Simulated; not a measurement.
# FeS2 (Marcasite): converging the G0W0 gap

Aim: see how the G0W0 gap of FeS2 (Marcasite) on PBE moves with empty bands and screening cutoff, and what each rung costs.

Calculated with an electronic-structure code; G0W0 on PBE, plane waves, PAW.

Report form: the programs' logs are mostly left out.

The database entry behind the starting cell differs from later determinations by our own check (an axis about 0.6 % short against later determinations), so it need not match the best structure at ambient conditions.

In doubt: one-shot GW on d or f shells is unsure (steps 2, 3, 4, 5, 6, 7), so the values of those runs are not to be relied on.

## Step 1: The structure

It takes space group Pnnm (No. 58, orthorhombic). The conventional cell has a = 4.440 Å, b = 5.390 Å, c = 3.370 Å, α = 90.00°, β = 90.00°, γ = 90.00°. Nearest to Fe lie 6 S at 2.21 to 2.24 Å. S has 3 Fe at 2.21 to 2.24 Å and 1 S at 2.25 Å nearest. Farther neighbours and most contacts between anions are not listed.

The cell and positions come from the Crystallography Open Database and are kept as given unless a step says otherwise. The default PAW set here is soft_2. Its files were made with PBE.

## Step 2: 104 empty bands, screening to 69 eV

Now the one-shot GW correction: screening in the RPA, then the self-energy of the levels asked for.

Input file input.yaml:

```yaml
crystal:
  lattice:
    - [4.44, 0.0, 0.0]
    - [0.0, 5.39, 0.0]
    - [0.0, 0.0, 3.37]
  atoms:
    - { symbol: Fe, position: [0.0, 0.0, 0.0] }
    - { symbol: Fe, position: [0.5, 0.5, 0.5] }
    - { symbol: S, position: [0.203, 0.375, 0.0] }
    - { symbol: S, position: [0.297, 0.875, 0.5] }
    - { symbol: S, position: [0.797, 0.625, 0.0] }
    - { symbol: S, position: [0.703, 0.125, 0.5] }
kpoints:
  mp_grid: { grid: [4, 4, 6] }
hamiltonian:
  xc: pbe
scf:
  occupations: { method: fixed }
gw:
  n_empty_bands: 104
  ecut_chi: 69
  qp_bands: [v2, c2]
  qp_kpoints: band_edges
  screening: { model: contour_deformation }
```

Command:

```
$ dft run input.yaml --threads 3 --pin off --max-ram 92160MiB --backend cuda --events-out ev --progress --plain --runs-dir out --devices 1 --max-vram 13GiB  # rebuilt from the run's record
```

It took 27 s on 1 × NVIDIA H100 80GB HBM3 (shared by 6 runs) with 3 threads of AMD EPYC 7R13 (Zen 3), shared host; peak memory 1.3 GiB.

Numbers from this step:

```yaml
bands_summed: 132
rpa_eps_infinity_on_this_mesh_eigenvalues: 18.28, 20.28, 21.31
plane_waves_in_the_screening_matrix: 113
q_points_in_the_mesh: 96
g0w0_gap_on_the_mesh: 0.9810 eV
k_of_the_valence_top: 0.25, 0, 0.1667
k_of_the_conduction_bottom: 0, 0, 0
starting_gap_on_the_mesh: 0.9165 eV
z_at_the_valence_top: 0.6848
z_at_the_conduction_bottom: 0.7589
least_direct_g0w0_gap_on_the_computed_points: 1.202 eV
```

The gap on the mesh goes from 0.92 eV to 0.98 eV, a correction of +0.06 eV, though a band edge has moved to another state.

## Step 3: 296 empty bands, screening to 138 eV

Another rung: the empty bands reach about as high as the screening cutoff, so the two stay in balance.

input.yaml: that of step 2 with these lines changed.

```diff
@@ -19,4 +19,4 @@
 gw:
-  n_empty_bands: 104
-  ecut_chi: 69
+  n_empty_bands: 296
+  ecut_chi: 138
   qp_bands: [v2, c2]
```

The job ended after 58 s (1 × NVIDIA H100 80GB HBM3 (shared by 6 runs) with 3 threads; peak memory 1.9 GiB; 1.9 min of CPU time).

Numbers from this step:

* bands summed: 324
* RPA ε∞ on this mesh (eigenvalues): 18.04, 19.97, 20.84
* plane waves in the screening matrix: 297
* q-points in the mesh: 96
* G0W0 gap on the mesh: 0.7628 eV
* k of the valence top: 0, 0, 0.3333
* k of the conduction bottom: 0, 0, 0
* starting gap on the mesh: 0.9165 eV
* Z at the valence top: 0.6515
* Z at the conduction bottom: 0.7532
* least direct G0W0 gap on the computed points: 1.103 eV

Against the run with 4×4×6 mesh, 104 empty bands, screening to 69 eV, the gap moves by −0.22 eV.

## Step 4: 638 empty bands, screening to 230 eV

input.yaml: that of step 3 with these lines changed.

```diff
@@ -19,4 +19,4 @@
 gw:
-  n_empty_bands: 296
-  ecut_chi: 138
+  n_empty_bands: 638
+  ecut_chi: 230.0
   qp_bands: [v2, c2]
```

Elapsed: 3.3 min, on 1 × NVIDIA H100 80GB HBM3 (shared by 6 runs) with 3 threads; peak memory 4.2 GiB; 6.5 min of CPU time.

Numbers from this step:

- bands summed: 666
- RPA ε∞ on this mesh (eigenvalues): 18.00, 19.92, 20.76
- plane waves in the screening matrix: 631
- G0W0 gap on the mesh: 0.7082 eV
- k of the valence top: 0, 0, 0.3333
- k of the conduction bottom: 0, 0, 0
- starting gap on the mesh: 0.9165 eV
- least direct G0W0 gap on the computed points: 1.056 eV

Against the run with 4×4×6 mesh, 296 empty bands, screening to 138 eV, the gap moves by −0.05 eV.

## Step 5: Changing the k mesh: 4×2×4 mesh, 296 empty bands, screening to 138 eV

Only the mesh changes. It samples the long-range screening, which converges on its own terms. Bands and cutoff differ from the step before, so it is read against an earlier run that matches them.

input.yaml: that of step 4 with these lines changed.

```diff
@@ -13,3 +13,3 @@
 kpoints:
-  mp_grid: { grid: [4, 4, 6] }
+  mp_grid: { grid: [4, 2, 4] }
 hamiltonian:
@@ -19,4 +19,4 @@
 gw:
-  n_empty_bands: 638
-  ecut_chi: 230.0
+  n_empty_bands: 296
+  ecut_chi: 138
   qp_bands: [v2, c2]
```

The job ended after 25 s (1 × NVIDIA H100 80GB HBM3 (shared by 6 runs) with 3 threads; peak memory 1.5 GiB; 50 s of CPU time).

This step gave:

```
bands summed                                 : 324
RPA ε∞ on this mesh (eigenvalues)            : 18.15, 20.25, 20.78
plane waves in the screening matrix          : 297
G0W0 gap on the mesh                         : 0.7490 eV
k of the valence top                         : 0.25, 0, 0.25
k of the conduction bottom                   : 0, 0, 0
starting gap on the mesh                     : 0.8994 eV
least direct G0W0 gap on the computed points : 1.120 eV
```

Against the run with 4×4×6 mesh, 296 empty bands, screening to 138 eV, the gap moves by −0.014 eV. A band edge is found at another k point on this mesh.

## Step 6: Changing the frequency model: 4×4×6 mesh, 638 empty bands, screening to 230 eV, plasmon pole

A plasmon pole stands in for the full frequency dependence of the screening; this run shows what that costs in accuracy. Bands and cutoff differ from the step before, so it is read against an earlier run that matches them.

input.yaml, the sections that differ from step 5:

```yaml
kpoints:
  mp_grid: { grid: [4, 4, 6] }
gw:
  n_empty_bands: 638
  ecut_chi: 230.0
  qp_bands: [v2, c2]
  qp_kpoints: band_edges
  screening: { model: godby_needs }
# crystal, hamiltonian, scf: as in step 5
```

Run time: 3.5 min. Hardware: 1 × NVIDIA H100 80GB HBM3 (shared by 6 runs) with 3 threads; peak memory 5.5 GiB; 7.5 min of CPU time.

Numbers from this step:

* bands summed: 666
* plasmon-pole fit frequency: 30.94 eV
* RPA ε∞ on this mesh (eigenvalues): 18.00, 19.92, 20.76
* plane waves in the screening matrix: 631
* G0W0 gap on the mesh: 0.5396 eV
* k of the valence top: 0, 0, 0.3333
* k of the conduction bottom: 0, 0, 0
* starting gap on the mesh: 0.9165 eV
* least direct G0W0 gap on the computed points: 0.9249 eV

Against the run with 4×4×6 mesh, 638 empty bands, screening to 230 eV, the gap moves by −0.17 eV.

## Step 7: Changing the files and raising the bands: 4×4×6 mesh, 946 empty bands, screening to 299 eV, hard PAW files

Other atomic data (hard PAW) test the pseudisation: the cutoff goes from 420 to 844 eV, with the same valence electrons. Bands and screening cutoff change too, so the step is no clean test of the files.

input.yaml: that of step 6 with these lines changed.

```diff
@@ -16,2 +16,3 @@
   xc: pbe
+  pseudopotentials: { kind: paw, source: dft }
 scf:
@@ -19,6 +20,6 @@
 gw:
-  n_empty_bands: 638
-  ecut_chi: 230.0
+  n_empty_bands: 946
+  ecut_chi: 299.0
   qp_bands: [v2, c2]
   qp_kpoints: band_edges
-  screening: { model: godby_needs }
+  screening: { model: contour_deformation }
```

Run time: 8.1 min. Hardware: 1 × NVIDIA H100 80GB HBM3 (shared by 6 runs) with 3 threads; peak memory 8.9 GiB.

Numbers from this step:

```yaml
bands_summed: 974
rpa_eps_infinity_on_this_mesh_eigenvalues: 18.00, 19.93, 20.76
plane_waves_in_the_screening_matrix: 943
g0w0_gap_on_the_mesh: 0.8665 eV
k_of_the_valence_top: 0, 0, 0.3333
k_of_the_conduction_bottom: 0, 0, 0
starting_gap_on_the_mesh: 0.9155 eV
least_direct_g0w0_gap_on_the_computed_points: 1.206 eV
```

Against the run with 4×4×6 mesh, 638 empty bands, screening to 230 eV, the gap moves by +0.16 eV.

## Step 8: The runs together

Times are wall times on 1 × NVIDIA H100 80GB HBM3 (shared by 6 runs) with 3 threads of AMD EPYC 7R13 (Zen 3), shared host, good to a factor of about two.

```csv
mesh,files,frequency,bands summed,cutoff (eV),start (eV),G0W0 (eV),time,host memory (GiB)
4×4×6,default PAW,contour deformation,132,69,0.916,0.981,27 s,1.3
4×4×6,default PAW,contour deformation,324,138,0.916,0.763,58 s,1.9
4×4×6,default PAW,contour deformation,666,230,0.916,0.708,3.3 min,4.2
4×2×4,default PAW,contour deformation,324,138,0.899,0.749,25 s,1.5
4×4×6,default PAW,plasmon pole,666,230,0.916,0.540,3.5 min,5.5
4×4×6,hard PAW,contour deformation,974,299,0.915,0.867,8.1 min,8.9
```

How the two edges are built up, in eV (the quasiparticle level is the starting level plus Σx plus Σc less Vxc):

```csv
run,edge,start,Σx,Σc,Vxc,Z,QP
132 bands,valence top,12.66,-30.88,4.57,-26.99,0.68,13.34
132 bands,conduction bottom,13.86,-11.95,-3.31,-15.71,0.76,14.33
324 bands,valence top,12.60,-34.93,6.14,-29.38,0.65,13.19
324 bands,conduction bottom,13.86,-11.95,-3.68,-15.71,0.75,13.95
666 bands,valence top,12.60,-34.93,6.03,-29.38,0.64,13.08
666 bands,conduction bottom,13.86,-11.95,-3.84,-15.71,0.75,13.79
```

 Where G0W0 reorders the edges (132 bands, 324 bands and 666 bands), the two states listed lie further apart at the start than the starting gap.

## Step 9: Summary of results

```json
{"132 bands, 69 eV": "0.981 eV", "324 bands, 138 eV": "0.763 eV", "666 bands, 230 eV": "0.708 eV", "estimated limit in bands and cutoff": "0.66 eV", "mesh and start": "4×4×6, PBE"}
```

What this shows: A line in one over the bands through the two highest rungs gives 0.66 eV, −0.05 eV from the top rung; the pair below can't check it, so it is rough. The rungs stand 0.32 eV (132 bands), 0.11 eV (324 bands) and 0.05 eV (666 bands) from it. From 132 to 666 bands the gap moves by −0.27 eV while the time grows 7.3-fold. On the 4×2×4 mesh in place of 4×4×6 the gap differs by −0.01 eV, of which −0.02 eV is already in the start. The plasmon-pole model gives −0.17 eV against contour deformation, 81 % of the correction (the least direct gap moves by −0.13 eV), and saved no time in this program. With hard PAW files and 974 bands the gap is 0.87 eV; the line for the default PAW files gives 0.69 eV at that count, a difference of +0.17 eV that holds the line's own error too. The cheapest rung within 0.1 eV of this estimate is that with 666 bands (3.3 min). The 4×4×6 mesh misses a band edge: over a band path and its finer mesh (run apart) the PBE gap is 0.82 eV, so the G0W0 gap over the zone may lie about 0.09 eV below its value on the mesh. The 4×4×6 mesh is coarse for this cell (its supercell is 18 Å along the shortest edge). The RPA ε∞ on it, from the PBE start, is 18.00, 19.92 and 20.76; such meshes misread the long-range screening, most where the gap is narrow. The runs have no spin polarisation. For a closed low-spin shell that is the natural state; where a d or f shell is open it is a constraint, and the gap is then not the crystal's own. With d states at the gap, one-shot GW leans hard on its start.

[Paths, hosts, dates, memory and timing lines, banners, echoed tables and standing remarks are left out of the program output.]

[Logs are printed without paths, hosts, clocks, repeated set-up lines and the standing remarks that a program may print on its own settings, such as how far it seeks lower states.]

[Runs of the session that timed out or met a known fault of the program may be left out.]

[Cells called generated may have been cut or substituted from an entry of the Crystallography Open Database or the Materials Project.]

[Hosts, paths, dates, database ids (printed as entryN), source tags and the programs' standing remarks are cut or masked in the printed files.]
